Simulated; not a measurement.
All by the program, revPBE, independent particles, without spin-orbit coupling, without spin polarisation; meshes and broadenings differ.

**Question.** Order these by least direct gap, lowest first.
A. MgH2S2 (P-3m1), 17.3 Å³ an atom
B. PbSO (Pmn2_1), 23.8 Å³ an atom
C. ZnH2S2 (C2/m), 16.6 Å³ an atom
D. Rb2H2SO (Pm), 24.0 Å³ an atom

**Answer.** B (0.39 eV), C (2.81 eV), D (3.13 eV), A (3.73 eV).

For reference: ZnH2S2, least direct gap 2.81 eV, ε∞ = 4.99 along the first axis, strongest peak along the first axis at 5.24 eV; MgH2S2, least direct gap 3.73 eV, ε∞ = 3.86 along the first axis, strongest peak along the first axis at 5.99 eV; Rb2H2SO, least direct gap 3.13 eV, ε∞ = 2.73 along the first axis, strongest peak along the first axis at 8.70 eV; PbSO, least direct gap 0.39 eV, ε∞ = 12.90 along the first axis, strongest peak along the first axis at 1.78 eV.

Cells made by substitution are models, which may or may not match a known phase.

Measured cost of this study's runs, whether or not they are used above (cutoff 420 eV), on shared hosts:

| run | level | formula | atoms | k-mesh | dense mesh | hardware | wall time |
| --- | --- | --- | --- | --- | --- | --- | --- |
| cell relaxation | PBE | ZnH2S2 | 5 | 7×7×4 | – | 2 threads of Intel Xeon Platinum 8559C (Emerald Rapids) | 15 s |
| SCF and bands | PBE | ZnH2S2 | 5 | 7×7×4 | – | 2 threads of Intel Xeon Platinum 8559C (Emerald Rapids) | 2.7 s |
| SCF and optical response | revPBE | ZnH2S2 | 5 | 7×7×4 | 8×8×4 | 2 threads of Intel Xeon Platinum 8559C (Emerald Rapids) | 37 s |
| SCF and bands | PBE | MgH2S2 | 5 | 7×7×4 | – | 2 threads of Arm Neoverse V1 | 3.1 s |
| SCF and optical response | revPBE | MgH2S2 | 5 | 7×7×4 | 7×7×4 | 2 threads of Arm Neoverse V1 | 81 s |
| cell relaxation | PBE | Rb2H2SO | 6 | 5×5×4 | – | 2 threads of Intel Xeon Platinum 8488C (Sapphire Rapids) | 84 s |
| SCF and bands | PBE | Rb2H2SO | 6 | 5×5×3 | – | 2 threads of Intel Xeon Platinum 8488C (Sapphire Rapids) | 6.6 s |
| SCF and optical response | revPBE | Rb2H2SO | 6 | 5×5×3 | 6×6×4 | 2 threads of Intel Xeon Platinum 8488C (Sapphire Rapids) | 85 s |
| cell relaxation | PBE | PbSO | 6 | 4×4×6 | – | 2 threads of Arm Neoverse V2 | 5.7 min |
| SCF and bands | PBE | PbSO | 6 | 3×5×6 | – | 2 threads of Arm Neoverse V2 | 20 s |
| SCF and optical response | revPBE | PbSO | 6 | 3×5×6 | 3×5×7 | 2 threads of Arm Neoverse V2 | 5.1 min |
